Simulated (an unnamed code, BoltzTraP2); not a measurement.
## AgBr: deformation potentials from strained cells

What does a small strain do to the gap and valleys of AgBr? The cell was relaxed beforehand at this level; its volume lies 8.0 % under that of the starting entry.

Method: DFT LDA, scalar-relativistic, plane waves, PAW, in the unnamed code.

The database entry behind the starting cell differs from later determinations by our own check (about 0.6 % short of the room-temperature cell), so it need not match the best structure at ambient conditions.

**1. Starting point**

The structure is cubic, space group Fm-3m (No. 225). The conventional cell has a = 5.584 Å, b = 5.584 Å, c = 5.584 Å, α = 90.00°, β = 90.00°, γ = 90.00°. Nearest to Ag lie 6 Br at 2.79 Å. Nearest to Br lie 6 Ag at 2.79 Å. Farther neighbours and most contacts between anions are not listed.

**2. Tighter thresholds**

The runs that follow take small differences, which need a base closer to rest than an ordinary relaxation gives.

The input, input.yaml:

```yaml
crystal:
  lattice:
    - [0.0, 2.7921872034, 2.7921872034]
    - [2.7921872034, 0.0, 2.7921872034]
    - [2.7921872034, 2.7921872034, 0.0]
  atoms:
    - { symbol: Ag, position: [0.0, 0.0, 0.0] }
    - { symbol: Br, position: [0.5, 0.5, 0.5] }
kpoints:
  mp_grid: { grid: [10, 10, 10] }
hamiltonian:
  xc: lda
scf:
  occupations: { method: fixed }
output:
  forces: true
  stress: true
  eigenvalues: true
relax:
  adjacent_minimum: "off"
  f_tol: 0.001
  max_steps: 60
  cell: { stress_tol: 0.01 }
```

On the command line:

```bash
> dft run input.yaml --threads 2 --pin off --max-ram 5120MiB --backend cpu --events-out ev --progress --plain --runs-dir out
```

Numbers of over 12 decimals in the logs are rounded to 6 here.

The log of the run:

```text
Engine: dft, aarch64-unknown-linux-gnu
Pseudopotentials: kind: paw
Pseudopotential: Ag, paw, valence charge 19, recommended cutoff 420 eV (normal), Ag.paw
Pseudopotential: Br, paw, valence charge 7, recommended cutoff 420 eV (normal), Br.paw
Functional definition: SPW92
  exchange = slater_x
  correlation = pw_c
Crystal: 2 atoms, lattice volume = 43.538 Å³
Basis set: ecut = 420 eV, 869 PW (Γ)
[...]
--- Relaxed structure (3 steps of the walk, 3 accepted, 1 SCFs on fresh bases) ---
  F+E_penalty+E_count = -10152.47162130 eV   max|allowed force component| = 1.689e-30 eV/Å   (the final SCF, on the basis selected at the relaxed cell)
  cell:  # Å, volume = 43.5242 Å³
    - [0, 2.791904, 2.791904]
    - [2.791904, 0, 2.791904]
    - [2.791904, 2.791904, 0]
  atoms:
    - { symbol: Ag, position: [0, 0, 0] }
    - { symbol: Br, position: [0.5, 0.5, 0.5] }
[key lines of the parts left out:]
SCF converged after 5 iterations
Free energy (F): -10152.471621 eV
Fermi energy:    9.344759 eV
P = ⅓ Tr σ = 0.0001 GPa (0.001 kbar)
```

Wall time 3.1 s (2 threads of Arm Neoverse V2, shared host); peak memory 0.3 GiB.

Little changed from the start: no atom moved by 0.005 Å and no cell edge by 0.1 %.

Numbers from this step:

| Quantity | Value |
| --- | --- |
| free energy | -10152.4716 eV |
| pressure | 1.18e-4 GPa |
| energy per atom | -5076.2358 eV |
| volume per atom | 21.76 Å³ |
| VBM k | 0, 0, -0.5 |
| CBM k | 0, 0, 0 |
| gap on the ground-state mesh | 0.3824 eV |
| direct gap on the ground-state mesh | 2.625 eV |

**3. Effective masses**

Central differences along 13 directions give the curvature at each extremum. Two step lengths are used, which the caption names.

The input, input.yaml:

```yaml
crystal:
  lattice:
    - [0.0, 2.7919036265, 2.7919036265]
    - [2.7919036265, 0.0, 2.7919036265]
    - [2.7919036265, 2.7919036265, 0.0]
  atoms:
    - { symbol: Ag, position: [0.0, 0.0, 0.0] }
    - { symbol: Br, position: [0.5, 0.5, 0.5] }
kpoints:
  mp_grid: { grid: [10, 10, 10] }
hamiltonian:
  xc: lda
scf:
  occupations: { method: gaussian, width: 0.01 }
  n_extra_bands: 8
output:
  eigenvalues: true
  eigenstates:
    kpoints:
      - [0.0, 0.0, 0.0]
      - [0.0, 0.003554762, 0.003554762]
      - [0.003554762, 0.0, 0.003554762]
      - [0.003554762, 0.003554762, 0.0]
      - [0.002513596, 0.002513596, 0.005027193]
      - [-0.002513596, 0.002513596, 0.0]
      - [0.002513596, 0.005027193, 0.002513596]
      - [-0.002513596, 0.0, 0.002513596]
      [... 151 more points cut here ...]
checkpoint:
  read: start.run
  write: ck
  compress: false
  write_wavefunctions: false
  write_every: 100000
```

The log of the run:

```text
[...]
Crystal: 2 atoms, lattice volume = 43.524 Å³
Basis set: ecut = 420 eV, 869 PW (Γ)
Bands: 21, of which v1, the nominal top of the filled ones, is band 13 counted from 1 (12 counted from 0)
Symmetry: 48 space group operations
[...]
k-points: 47 of 1000
[...]
--- Band table (eV; the first three rows and the last of 47) ---
  k-point 0: bands = [... 9 lower, 6.0981, 7.1018, 7.1018, 7.1018, 9.7272, 19.1842, 19.1842, 19.1842, ... 4 higher]
  k-point 1: bands = [... 9 lower, 6.1311, 6.7700, 7.4792, 7.4792, 10.3929, 18.0491, 18.9792, 18.9792, ... 4 higher]
  k-point 2: bands = [... 9 lower, 6.2245, 6.6390, 8.1191, 8.1191, 11.5728, 16.7777, 17.9781, 17.9781, ... 4 higher]
  k-point 46: bands = [... 9 lower, 6.6502, 6.6517, 6.7116, 7.4479, 12.6653, 16.5455, 16.8028, 17.2771, ... 4 higher]
[key lines of the parts left out:]
SCF converged after 2 iterations
Free energy (F): -10152.471621 eV
Fermi energy:    9.536244 eV
```

The job ended after 2.7 s (2 threads; peak memory 0.28 GiB; 5.2 s of CPU time).

This step gave:

```
gap                             : 0.3824 eV
least direct gap at the extrema : 2.625 eV
```

Principal masses from central differences at 0.008 and 0.03 1/Å; none where several bands meet, where no mass tensor could be fitted or where the gap at the point is too small for a parabola. Band extrema:

```tsv
band	point	k1	k2	k3	valleys in the zone	degeneracy	E - E_VBM (eV)	direct gap there (eV)	m1 (m_e)	m2 (m_e)	m3 (m_e)	DOS mass of one valley (m_e)	conductivity mass (m_e)	non-parabolicity (1/eV)
conduction	Γ	0	0	0	1	1	0.3824	2.625	0.174	0.174	0.174	0.174	0.174	-
conduction	X	0	-0.5	-0.5	3	1	1.159	3.732	0.288	0.288	0.456	0.336	0.328	-
valence	L	0	0	-0.5	4	2	0	3.259	-	-	-	-	-	-
```

The refined gap is 0.382 eV, within a few meV of the value on the ground-state mesh.

**4. Strained cell: uniform, +0.5 %**

Uniform scaling of the cell gives the volume potentials and the stiffness against it.

The cell differs from the one that the last finished run ended in (a 3.948 → 3.968 Å, b 3.948 → 3.968 Å, c 3.948 → 3.968 Å).

The input, input.yaml:

```yaml
crystal:
  lattice:
    - [0.0, 2.8058631446, 2.8058631446]
    - [2.8058631446, 0.0, 2.8058631446]
    - [2.8058631446, 2.8058631446, 0.0]
  atoms:
    - { symbol: Ag, position: [0.0, 0.0, 0.0] }
    - { symbol: Br, position: [0.5, 0.5, 0.5] }
kpoints:
  mp_grid: { grid: [8, 8, 8] }
hamiltonian:
  xc: lda
scf:
  occupations: { method: gaussian, width: 0.01 }
  n_extra_bands: 7
output:
  forces: true
  stress: true
  eigenvalues: true
  eigenstates:
    kpoints:
      - [0.0, 0.0, 0.0]
      - [0.0, 0.5, 0.0]
      - [0.5, 0.0, 0.0]
      - [0.0, 0.0, 0.5]
      - [0.5, 0.5, 0.5]
  write_potential: true
  volumetric_format: npy
```

The log of the run:

```text
[...]
Crystal: 2 atoms, lattice volume = 44.180 Å³
Basis set: ecut = 420 eV, 869 PW (Γ)
Bands: 20, of which v1, the nominal top of the filled ones, is band 13 counted from 1 (12 counted from 0)
Symmetry: 48 space group operations
[...]
k-points: 29 of 512
[...]
k-point 0: bands = [... 9 lower, 5.8997, 6.8854, 6.8854, 6.8854, 9.4493, 18.9126, 18.9126, 18.9126, ... 3 higher]
  k-point 1: bands = [... 9 lower, 5.9503, 6.4837, 7.4037, 7.4037, 10.3916, 17.4446, 18.5191, 18.5191, ... 3 higher]
  k-point 2: bands = [... 9 lower, 6.0794, 6.4518, 8.1866, 8.1866, 11.7988, 16.0465, 17.1219, 17.1219, ... 3 higher]
  k-point 28: bands = [... 9 lower, 6.4286, 6.4908, 6.4908, 7.2588, 12.7779, 16.0115, 16.5940, 16.5940, ... 3 higher]
[key lines of the parts left out:]
SCF converged after 6 iterations
Free energy (F): -10152.469534 eV
Fermi energy:    9.260247 eV
P = ⅓ Tr σ = -0.9075 GPa (-9.075 kbar)
```

The job ended after 0.86 s (2 threads; peak memory 0.3 GiB; 1.6 s of CPU time).

From the run's Fermi level; bands 1 to 13 are filled. Levels at the listed points:

```tsv
k1	k2	k3	band 11 (eV)	band 12 (eV)	band 13 (eV)	band 14 (eV)	band 15 (eV)	band 16 (eV)
0	0	0	-2.375	-2.375	-2.375	0.189	9.652	9.652
0	0.5	0	-2.609	-0.1896	-0.1896	3.114	6.266	6.266
0.5	0	0	-2.609	-0.1896	-0.1896	3.114	6.266	6.266
0	0	0.5	-2.609	-0.1896	-0.1896	3.114	6.266	6.266
0.5	0.5	0.5	-2.609	-0.1896	-0.1896	3.114	6.266	6.266
```

The pressure is -0.91 GPa.

The run ends at a pressure of -0.91 GPa.

**5. Strained cell: uniform, -0.5 %**

The opposite sign, so that central differences cancel the even orders.

The cell differs from the one that the last finished run ended in (a 3.968 → 3.929 Å, b 3.968 → 3.929 Å, c 3.968 → 3.929 Å).

Edit input.yaml of step 4 so:

```diff
@@ -2,5 +2,5 @@
   lattice:
-    - [0.0, 2.8058631446, 2.8058631446]
-    - [2.8058631446, 0.0, 2.8058631446]
-    - [2.8058631446, 2.8058631446, 0.0]
+    - [0.0, 2.7779441084, 2.7779441084]
+    - [2.7779441084, 0.0, 2.7779441084]
+    - [2.7779441084, 2.7779441084, 0.0]
   atoms:
```

The log of the run:

```text
[...]
Crystal: 2 atoms, lattice volume = 42.875 Å³
Basis set: ecut = 420 eV, 869 PW (Γ)
Bands: 20, of which v1, the nominal top of the filled ones, is band 13 counted from 1 (12 counted from 0)
Symmetry: 48 space group operations
[...]
k-points: 29 of 512
[...]
k-point 0: bands = [... 9 lower, 6.3002, 7.3235, 7.3235, 7.3235, 10.0125, 19.4615, 19.4615, 19.4615, ... 3 higher]
  k-point 1: bands = [... 9 lower, 6.3530, 6.9178, 7.8676, 7.8676, 10.9745, 17.9683, 19.0798, 19.0798, ... 3 higher]
  k-point 2: bands = [... 9 lower, 6.4916, 6.8858, 8.6903, 8.6903, 12.3911, 16.6011, 17.6640, 17.6640, ... 3 higher]
  k-point 28: bands = [... 9 lower, 6.8808, 6.9237, 6.9237, 7.7097, 13.3818, 16.5746, 17.1488, 17.1488, ... 3 higher]
[key lines of the parts left out:]
SCF converged after 6 iterations
Free energy (F): -10152.469419 eV
Fermi energy:    9.819097 eV
P = ⅓ Tr σ = 0.9945 GPa (9.945 kbar)
```

Run time: 0.86 s. Hardware: 2 threads; peak memory 0.3 GiB; 1.6 s of CPU time.

From the run's Fermi level; bands 1 to 13 are filled. Levels at the listed points:

```tsv
k1	k2	k3	band 11 (eV)	band 12 (eV)	band 13 (eV)	band 14 (eV)	band 15 (eV)	band 16 (eV)
0	0	0	-2.495	-2.495	-2.495	0.1934	9.642	9.642
0	0.5	0	-2.722	-0.1939	-0.1939	3.018	6.195	6.195
0.5	0	0	-2.722	-0.1939	-0.1939	3.018	6.195	6.195
0	0	0.5	-2.722	-0.1939	-0.1939	3.018	6.195	6.195
0.5	0.5	0.5	-2.722	-0.1939	-0.1939	3.018	6.195	6.195
```

The pressure is 0.99 GPa.

The run ends at a pressure of 0.99 GPa.

**6. Strained cell: along z, +0.5 %**

A stretch along z lowers the symmetry: it can split degenerate edges and shift valleys on the z axis against those on x and y.

The cell differs from the one that the last finished run ended in (a 3.929 → 3.958 Å, b 3.929 → 3.958 Å, c 3.929 → 3.948 Å).

Edit input.yaml of step 5 so:

```diff
@@ -2,5 +2,5 @@
   lattice:
-    - [0.0, 2.7779441084, 2.7779441084]
-    - [2.7779441084, 0.0, 2.7779441084]
-    - [2.7779441084, 2.7779441084, 0.0]
+    - [0.0, 2.7919036265, 2.8058631446]
+    - [2.7919036265, 0.0, 2.8058631446]
+    - [2.7919036265, 2.7919036265, 0.0]
   atoms:
```

The log of the run:

```text
[...]
Crystal: 2 atoms, lattice volume = 43.742 Å³
Basis set: ecut = 420 eV, 869 PW (Γ)
Bands: 20, of which v1, the nominal top of the filled ones, is band 13 counted from 1 (12 counted from 0)
Symmetry: 16 space group operations
[...]
k-points: 59 of 512
[...]
k-point 0: bands = [... 9 lower, 6.0347, 7.0228, 7.0228, 7.0426, 9.6342, 19.0845, 19.0979, 19.0979, ... 3 higher]
  k-point 1: bands = [... 9 lower, 6.0867, 6.6265, 7.5551, 7.5575, 10.5831, 17.6169, 18.6809, 18.7268, ... 3 higher]
  k-point 2: bands = [... 9 lower, 6.2172, 6.5948, 8.3461, 8.3586, 11.9939, 16.2282, 17.2694, 17.3327, ... 3 higher]
  k-point 58: bands = [... 9 lower, 6.2230, 6.5424, 6.5424, 6.6952, 10.4311, 16.0792, 18.3934, 20.4632, ... 3 higher]
[key lines of the parts left out:]
SCF converged after 6 iterations
Free energy (F): -10152.471093 eV
Fermi energy:    9.452460 eV
P = ⅓ Tr σ = -0.3048 GPa (-3.048 kbar)
```

Wall time 1.4 s (2 threads); peak memory 0.3 GiB; 2.6 s of CPU time.

From the run's Fermi level; bands 1 to 13 are filled. Levels at the listed points:

```tsv
k1	k2	k3	band 11 (eV)	band 12 (eV)	band 13 (eV)	band 14 (eV)	band 15 (eV)	band 16 (eV)
0	0	0	-2.43	-2.43	-2.41	0.1817	9.632	9.646
0	0.5	0	-2.654	-0.2166	-0.1821	3.074	6.209	6.261
0.5	0	0	-2.654	-0.2166	-0.1821	3.074	6.209	6.261
0	0	0.5	-2.654	-0.2166	-0.1821	3.074	6.209	6.261
0.5	0.5	0.5	-2.654	-0.2166	-0.1821	3.074	6.209	6.261
```

At this level the gap is 0.36 eV on the k-mesh of the self-consistent run, which can miss the band edges.

**7. Strained cell: along z, -0.5 %**

The opposite sign, so that central differences cancel the even orders.

The cell differs from the one that the last finished run ended in (a 3.958 → 3.938 Å, b 3.958 → 3.938 Å, γ 59.8 → 60.2°).

Edit input.yaml of step 6 so:

```diff
@@ -2,4 +2,4 @@
   lattice:
-    - [0.0, 2.7919036265, 2.8058631446]
-    - [2.7919036265, 0.0, 2.8058631446]
+    - [0.0, 2.7919036265, 2.7779441084]
+    - [2.7919036265, 0.0, 2.7779441084]
     - [2.7919036265, 2.7919036265, 0.0]
```

The log of the run:

```text
[...]
Crystal: 2 atoms, lattice volume = 43.307 Å³
Basis set: ecut = 420 eV, 869 PW (Γ)
Bands: 20, of which v1, the nominal top of the filled ones, is band 13 counted from 1 (12 counted from 0)
Symmetry: 16 space group operations
[...]
k-points: 59 of 512
[...]
k-point 0: bands = [... 9 lower, 6.1728, 7.1619, 7.1822, 7.1822, 9.8219, 19.2720, 19.2720, 19.2851, ... 3 higher]
  k-point 1: bands = [... 9 lower, 6.2211, 6.7711, 7.7097, 7.7122, 10.7774, 17.7915, 18.8677, 18.9138, ... 3 higher]
  k-point 2: bands = [... 9 lower, 6.3547, 6.7394, 8.5140, 8.5265, 12.1913, 16.4131, 17.4487, 17.5149, ... 3 higher]
  k-point 58: bands = [... 9 lower, 6.3738, 6.6859, 6.6859, 6.8512, 10.5783, 16.2036, 18.6797, 20.6601, ... 3 higher]
[key lines of the parts left out:]
SCF converged after 6 iterations
Free energy (F): -10152.471067 eV
Fermi energy:    9.638811 eV
P = ⅓ Tr σ = 0.3289 GPa (3.289 kbar)
```

Elapsed: 1.4 s, on 2 threads; peak memory 0.3 GiB; 2.6 s of CPU time.

From the run's Fermi level; bands 1 to 13 are filled. Levels at the listed points:

```tsv
k1	k2	k3	band 11 (eV)	band 12 (eV)	band 13 (eV)	band 14 (eV)	band 15 (eV)	band 16 (eV)
0	0	0	-2.477	-2.457	-2.457	0.1831	9.633	9.633
0	0.5	0	-2.692	-0.2183	-0.1835	3.042	6.184	6.238
0.5	0	0	-2.692	-0.2183	-0.1835	3.042	6.184	6.238
0	0	0.5	-2.692	-0.2183	-0.1835	3.042	6.184	6.238
0.5	0.5	0.5	-2.692	-0.2183	-0.1835	3.042	6.184	6.238
```

The run ends at a pressure of 0.33 GPa.

(Continued in part 2 of 2.)

[Launcher and loader lines and one remark on files are left out of these logs.]

[Logs are printed without paths, hosts, clocks, repeated set-up lines and the standing remarks that a program may print on its own settings, such as how far it seeks lower states.]

[Hosts, paths, dates, database ids (printed as entryN), source tags and the programs' standing remarks are cut or masked in the printed files.]
